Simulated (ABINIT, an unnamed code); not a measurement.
## InSe (R3m): one start, several treatments of the self-energy

Aim: compare treatments of exchange, screening and correlation for the gap of InSe (R3m).

Method: LDA and many-body steps on it, plane waves, in ABINIT 10.8.3.

**1. Starting point**

Symmetry: R3m, No. 160, trigonal system. Conventional cell: a = 4.000 Å, b = 4.000 Å, c = 24.950 Å, α = 90.00°, β = 90.00°, γ = 120.00°. Nearest to In lie 3 Se at 2.64 Å and 1 In at 2.80 Å. In has 3 Se at 2.64 Å and 1 In at 2.80 Å nearest. Se has 3 In at 2.64 Å nearest. Nearest to Se lie 3 In at 2.64 Å. Farther neighbours and most contacts between anions are not listed.

The cell and positions come from the Crystallography Open Database and are kept as given unless a step says otherwise.

**2. Empty states on the mesh, 4×4×4 mesh, 336 bands**

This step: ABINIT 10.8.3; DFT, LDA, plane waves, norm-conserving pseudopotentials.

The sums over transitions need many empty states on a uniform mesh; this step solves for them.

File run.abi:

```
acell 3*1.0 Angstrom
rprim 
  2.000000000018 1.154700538390 8.316666666700
  -2.000000000018 1.154700538390 8.316666666700
  -0.000000000000 -2.309401076779 8.316666666700
ntypat 2
znucl 49 34
natom 4
typat 1 1 2 2
xred 
  0.000000000000 0.000000000000 0.000000000000
  0.112200000000 0.112200000000 0.112200000000
  0.615500000000 0.615500000000 0.615500000000
  0.830000000000 0.830000000000 0.830000000000
pp_dirpath "pseudos"
pseudos "In.upf, Se.upf"
ecut 48
ngkpt 4 4 4
nshiftk 1
shiftk 0 0 0
kptopt 1
chksymbreak 0
iscf -2
irdden 1
istwfk *1
nband 336
nbdbuf 30
tolwfr 1e-09
nstep 60
prtvol 0
indata_prefix "in"
outdata_prefix "out"
tmpdata_prefix "tmp"
```

On the command line:

```
$ OMP_NUM_THREADS=1 mpirun -n 13 abinit run.abi > log
```

Numbers of over 12 decimals in the logs are rounded to 6 here.

Output:

```text
.Version 10.8.3 of ABINIT. v10.8.2 released Aug 2026.

 Symmetries : space group R3 m (#160); Bravais hR (rhombohedral)
[... echo of the input left out ...]
== DATASET  1 ==================================================================
-   mpi_nproc: 13, omp_nthreads: 1 (-1 if OMP is not activated)

--- !DatasetInfo
iteration_state: {dtset: 1, }
dimensions: {natom: 4, nkpt: 13, mband: 336, nsppol: 1, nspinor: 1, nspden: 1, mpw: 12415, }
cutoff_energies: {ecut:  48.0, pawecutdg:  -1.0, }
[...]
3.65249    3.65249    3.68423    3.68424    3.69246    3.70208    3.70208    3.74152
   3.74600    3.76944    3.76964    3.80380    3.80743    3.81109    3.81458    3.82921
 prteigrs : prtvol=0 or 1, do not print more k-points.

== END DATASET(S) ==============================================================
================================================================================

 -outvars: echo values of variables after computation  --------
            nband         336
             nkpt          13
          spgroup         160
 [... the other variables as echoed above ...]

 Calculation completed.
```

Elapsed: 6.5 min, on 13 MPI ranks of Arm Neoverse V1, shared host; peak memory 3.3 GiB; 84 min of CPU time.

Numbers from this step:

```yaml
gap: 0.1810 eV
k_of_the_valence_top: 0.5, 0.5, 0.5
k_of_the_conduction_bottom: 0.5, 0.5, 0.5
least_direct_gap: 0.1810 eV
k_points_computed: 13
lowest_point_of_the_top_converged_band_above_the_valence_top: 90.8400 eV
```

On this mesh the gap is 0.181 eV.

The density comes from a self-consistent run that is not shown.

**3. Screening, 4×4×4 mesh, 151 bands, screening to 114.3 eV**

The RPA dielectric matrix is built and inverted for each q.

This step: RPA screening on LDA, plane waves, norm-conserving pseudopotentials.

Changes to run.abi since step 2:

```diff
@@ -22,10 +22,11 @@
 chksymbreak 0
-iscf -2
-irdden 1
 istwfk *1
-nband 336
-nbdbuf 30
-tolwfr 1e-09
-nstep 60
-prtvol 0
+occopt 1
+irdwfk 1
+optdriver 3
+nband 151
+ecuteps 4.2
+inclvkb 2
+awtr 1
+symchi 1
 indata_prefix "in"
@@ -33 +34,2 @@
 tmpdata_prefix "tmp"
+gwmem 10
```

On the command line:

```
$ OMP_NUM_THREADS=1 mpirun -n 16 abinit run.abi > log
```

Output:

```text
.Version 10.8.3 of ABINIT. v10.8.2 released Aug 2026.

 Symmetries : space group R3 m (#160); Bravais hR (rhombohedral)
[... echo of the input left out ...]
== DATASET  1 ==================================================================
-   mpi_nproc: 16, omp_nthreads: 1 (-1 if OMP is not activated)

--- !DatasetInfo
iteration_state: {dtset: 1, }
dimensions: {natom: 4, nkpt: 13, mband: 151, nsppol: 1, nspinor: 1, nspden: 1, mpw: 12415, }
cutoff_energies: {ecut:  48.0, pawecutdg:  -1.0, }
electrons: {nelect:   9.00000000E+01, charge:   0.00000000E+00, occopt:   1.00000000E+00, tsmear:   1.00000000E-02, }

 SCREENING: Calculation of the susceptibility and dielectric matrices

 Based on a program developped by R.W. Godby, V. Olevano, G. Onida, and L. Reining.
 Incorporated in ABINIT by V. Olevano, G.-M. Rignanese, and M. Torrent.
.Using double precision arithmetic ; gwpc =  8

[... cell and pseudopotentials left out ...]
--------------------------------------------------------------------------------

 ==== K-mesh for the wavefunctions ====
 Number of points in the irreducible wedge :    13
[... list of points left out ...]
 Together with  6 symmetry operations and time-reversal symmetry
 yields    64 points in the full Brillouin Zone.

 ==== Q-mesh for the screening function ====
 Number of points in the irreducible wedge :    13
[... list of points left out ...]
 Together with  6 symmetry operations and time-reversal symmetry
 yields    64 points in the full Brillouin Zone.

 setmesh: FFT mesh size selected  =    72x   72x   72
          total number of points  =       373248

 vcoul_init : cutoff-mode = AUXILIARY_FUNCTION
 q-points for optical limit:   1
     1)      0.000010    0.000020    0.000030

- screening: taking advantage of time-reversal symmetry
- Maximum band index for partially occupied states nbvw = 45
- Remaining bands to be divided among processors   nbcw = 106
- Number of bands treated by each node ~6

 Number of electrons calculated from density =   90.0000; Expected =   90.0000
 average of density, n =  0.115730
 r_s =    1.2730
 omega_plasma =   32.8155 [eV]

 calculating chi0 at frequencies [eV] :
  1    0.000000E+00    0.000000E+00
  2    0.000000E+00    3.281547E+01

--------------------------------------------------------------------------------
  q-point number  1        q = ( 0.000000, 0.000000, 0.000000) [r.l.u.]
--------------------------------------------------------------------------------
[... chi0 elements left out ...]
 For q-point:  0.000010 0.000020 0.000030
  dielectric constant = 105.6128
  dielectric constant without local fields = 116.3816

  Average fulfillment of the sum rule on Im[epsilon] for q-point    1 :     35.54  [%]
[... wings left out ...]
  q-point number  2        q = ( 0.250000, 0.000000, 0.000000) [r.l.u.]
--------------------------------------------------------------------------------
[... chi0 elements left out ...]
  Average fulfillment of the sum rule on Im[epsilon] for q-point    2 :     38.46  [%]

 [... 11 further q-points ...]
```

Elapsed: 27 min, on 16 MPI ranks; peak memory 6.9 GiB; 7.2 h of CPU time.

Numbers from this step:

| Quantity | Value |
| --- | --- |
| ε∞ with local fields, on this mesh, along the program's q direction | 105.6 |
| the same without local fields | 116.4 |
| plasma frequency | 32.82 eV |
| plane waves in the screening matrix | 321 |

Local fields lower ε∞ by 9 %. The value itself is an artefact of the mesh, where one narrow direct gap carries too much weight.

**4. G0W0, Godby-Needs plasmon pole**

The self-energy is evaluated for the states that the input lists, and the levels follow from it, in one-shot runs by the linearised quasiparticle equation.

This step: G0W0 on LDA, plane waves, norm-conserving pseudopotentials.

Changes to run.abi since step 3:

```diff
@@ -25,8 +25,17 @@
 irdwfk 1
-optdriver 3
+optdriver 4
 nband 151
+gwcalctyp 0
+ecutsigx 48
+symsigma 1
+nkptgw 2
+kptgw 
+  0.5000000000 0.5000000000 0.5000000000
+  0.0000000000 0.0000000000 0.0000000000
+bdgw 
+  43 47
+  44 47
 ecuteps 4.2
-inclvkb 2
-awtr 1
-symchi 1
+irdscr 1
+ppmodel 1
 indata_prefix "in"
@@ -34,2 +43,2 @@
 tmpdata_prefix "tmp"
-gwmem 10
+gwmem 00
```

Output:

```text
.Version 10.8.3 of ABINIT. v10.8.2 released Aug 2026.

 Symmetries : space group R3 m (#160); Bravais hR (rhombohedral)
[... echo of the input left out ...]
== DATASET  1 ==================================================================
-   mpi_nproc: 16, omp_nthreads: 1 (-1 if OMP is not activated)

--- !DatasetInfo
iteration_state: {dtset: 1, }
dimensions: {natom: 4, nkpt: 13, mband: 151, nsppol: 1, nspinor: 1, nspden: 1, mpw: 12415, }
cutoff_energies: {ecut:  48.0, pawecutdg:  -1.0, }
electrons: {nelect:   9.00000000E+01, charge:   0.00000000E+00, occopt:   1.00000000E+00, tsmear:   1.00000000E-02, }

 SIGMA: Calculation of the GW corrections

 Based on a program developped by R.W. Godby, V. Olevano, G. Onida, and L. Reining.
 Incorporated in ABINIT by V. Olevano, G.-M. Rignanese, and M. Torrent.
.Using double precision arithmetic ; gwpc =  8

[... cell and pseudopotentials left out ...]
--------------------------------------------------------------------------------

 ==== K-mesh for the wavefunctions ====
 Number of points in the irreducible wedge :    13
[... list of points left out ...]
 Together with  6 symmetry operations and time-reversal symmetry
 yields    64 points in the full Brillouin Zone.

 ==== Q-mesh for screening function ====
 Number of points in the irreducible wedge :    13
[... list of points left out ...]
 Together with  6 symmetry operations and time-reversal symmetry
 yields    64 points in the full Brillouin Zone.

 vcoul_init : cutoff-mode = AUXILIARY_FUNCTION
 q-points for optical limit:   1
     1)      0.000010    0.000020    0.000030
 setmesh: FFT mesh size selected  =   108x  108x  108
          total number of points  =      1259712

 Number of electrons calculated from density =   90.0000; Expected =   90.0000
 average of density, n =  0.115730
 r_s =    1.2730
 omega_plasma =   32.8155 [eV]

 === KS Band Gaps ===
  >>>> For spin  1
   Minimum direct gap =   0.1809 [eV], located at k-point      :   0.5000  0.5000  0.5000
   Fundamental gap    =   0.1809 [eV], Top of valence bands at :   0.5000  0.5000  0.5000
                                       Bottom of conduction at :   0.5000  0.5000  0.5000
 SIGMA fundamental parameters:
 PLASMON POLE MODEL  1
 number of plane-waves for SigmaX                12415
 number of plane-waves for SigmaC and W            321
 number of plane-waves for wavefunctions         12415
 number of bands                                   151
 number of independent spin polarizations            1
 number of spinorial components                      1
 number of k-points in IBZ                          13
 number of q-points in IBZ                          13
 number of symmetry operations                       6
 number of k-points in BZ                           64
 number of q-points in BZ                           64
 number of frequencies for dSigma/dE                 9
 frequency step for dSigma/dE [eV]                0.25
 number of omega for Sigma on real axis              0
 max omega for Sigma on real axis  [eV]           0.00
 zcut for avoiding poles [eV]                     0.10

 EPSILON^-1 parameters (SCR file):
 dimension of the eps^-1 matrix on file            321
 dimension of the eps^-1 matrix used               321
 number of plane-waves for wavefunctions         12415
 number of bands                                   151
 number of q-points in IBZ                          13
 number of frequencies                               2
 number of real frequencies                          1
 number of imag frequencies                          1

 matrix elements of self-energy operator (all in [eV])

 Perturbative Calculation

--- !SelfEnergy_ee
iteration_state: {dtset: 1, }
kpoint     : [   0.500,    0.500,    0.500, ]
spin       : 1
KS_gap     :    0.181
QP_gap     :    0.790
Delta_QP_KS:    0.609
data: !SigmaeeData |
     Band     E0 <VxcDFT>   SigX SigC(E0)      Z dSigC/dE  Sig(E)    E-E0       E
       43   3.565 -15.212 -17.429   2.233   0.782  -0.279 -15.199   0.013   3.578
       44   3.565 -15.212 -17.429   2.233   0.782  -0.279 -15.199   0.013   3.578
       45   4.702 -14.182 -15.128   1.045   0.789  -0.268 -14.105   0.077   4.780
       46   4.883 -13.370  -9.878  -2.634   0.801  -0.248 -12.683   0.687   5.570
       47   6.699 -12.181  -7.566  -3.755   0.803  -0.246 -11.490   0.691   7.390

--- !SelfEnergy_ee
iteration_state: {dtset: 1, }
kpoint     : [   0.000,    0.000,    0.000, ]
spin       : 1
KS_gap     :    2.851
QP_gap     :    3.653
Delta_QP_KS:    0.802
data: !SigmaeeData |
     Band     E0 <VxcDFT>   SigX SigC(E0)      Z dSigC/dE  Sig(E)    E-E0       E
       44   3.486 -15.060 -17.303   2.240   0.782  -0.280 -15.062  -0.002   3.484
       45   3.486 -15.060 -17.303   2.240   0.782  -0.280 -15.062  -0.002   3.484
       46   6.337 -14.108  -9.858  -3.239   0.792  -0.263 -13.308   0.800   7.137
       47   6.605 -12.170  -7.734  -3.635   0.805  -0.242 -11.525   0.645   7.250

== END DATASET(S) ==============================================================
================================================================================

 -outvars: echo values of variables after computation  --------
           etotal      0.0000000000E+00
            nband         151
             nkpt          13
          spgroup         160
 [... the other variables as echoed above ...]

 Calculation completed.
```

Run time: 40 s. Hardware: 16 MPI ranks; peak memory 11 GiB; 11 min of CPU time.

Numbers from this step:

```
G0W0 gap on the points computed              : 0.79 eV
starting gap on the mesh                     : 0.1810 eV
k of the valence top                         : 0.5, 0.5, 0.5
k of the conduction bottom                   : 0.5, 0.5, 0.5
Z at the valence top                         : 0.789
Z at the conduction bottom                   : 0.801
least direct G0W0 gap on the computed points : 0.79 eV
```

The gap on the mesh goes from 0.18 eV to 0.79 eV, a correction of +0.61 eV.

[end of part 1 of 2]

[Paths, hosts, dates, memory and timing lines, banners, echoed tables and standing remarks are left out of the program output.]

[Logs are printed without paths, hosts, clocks, repeated set-up lines and the standing remarks that a program may print on its own settings, such as how far it seeks lower states.]

[Runs of the session that timed out or met a known fault of the program may be left out.]

[Hosts, paths, dates, database ids (printed as entryN), source tags and the programs' standing remarks are cut or masked in the printed files.]

[G0W0 gaps are taken among the corrected bands and points alone; a level outside them can change the order at an edge.]

[Where the unnamed code stands beside ABINIT at settings called matched, ABINIT's density can come from a denser mesh and the files from another edition; pairs whose starting gaps differed by over 0.03 eV were left out, so agreement reads better than it is.]
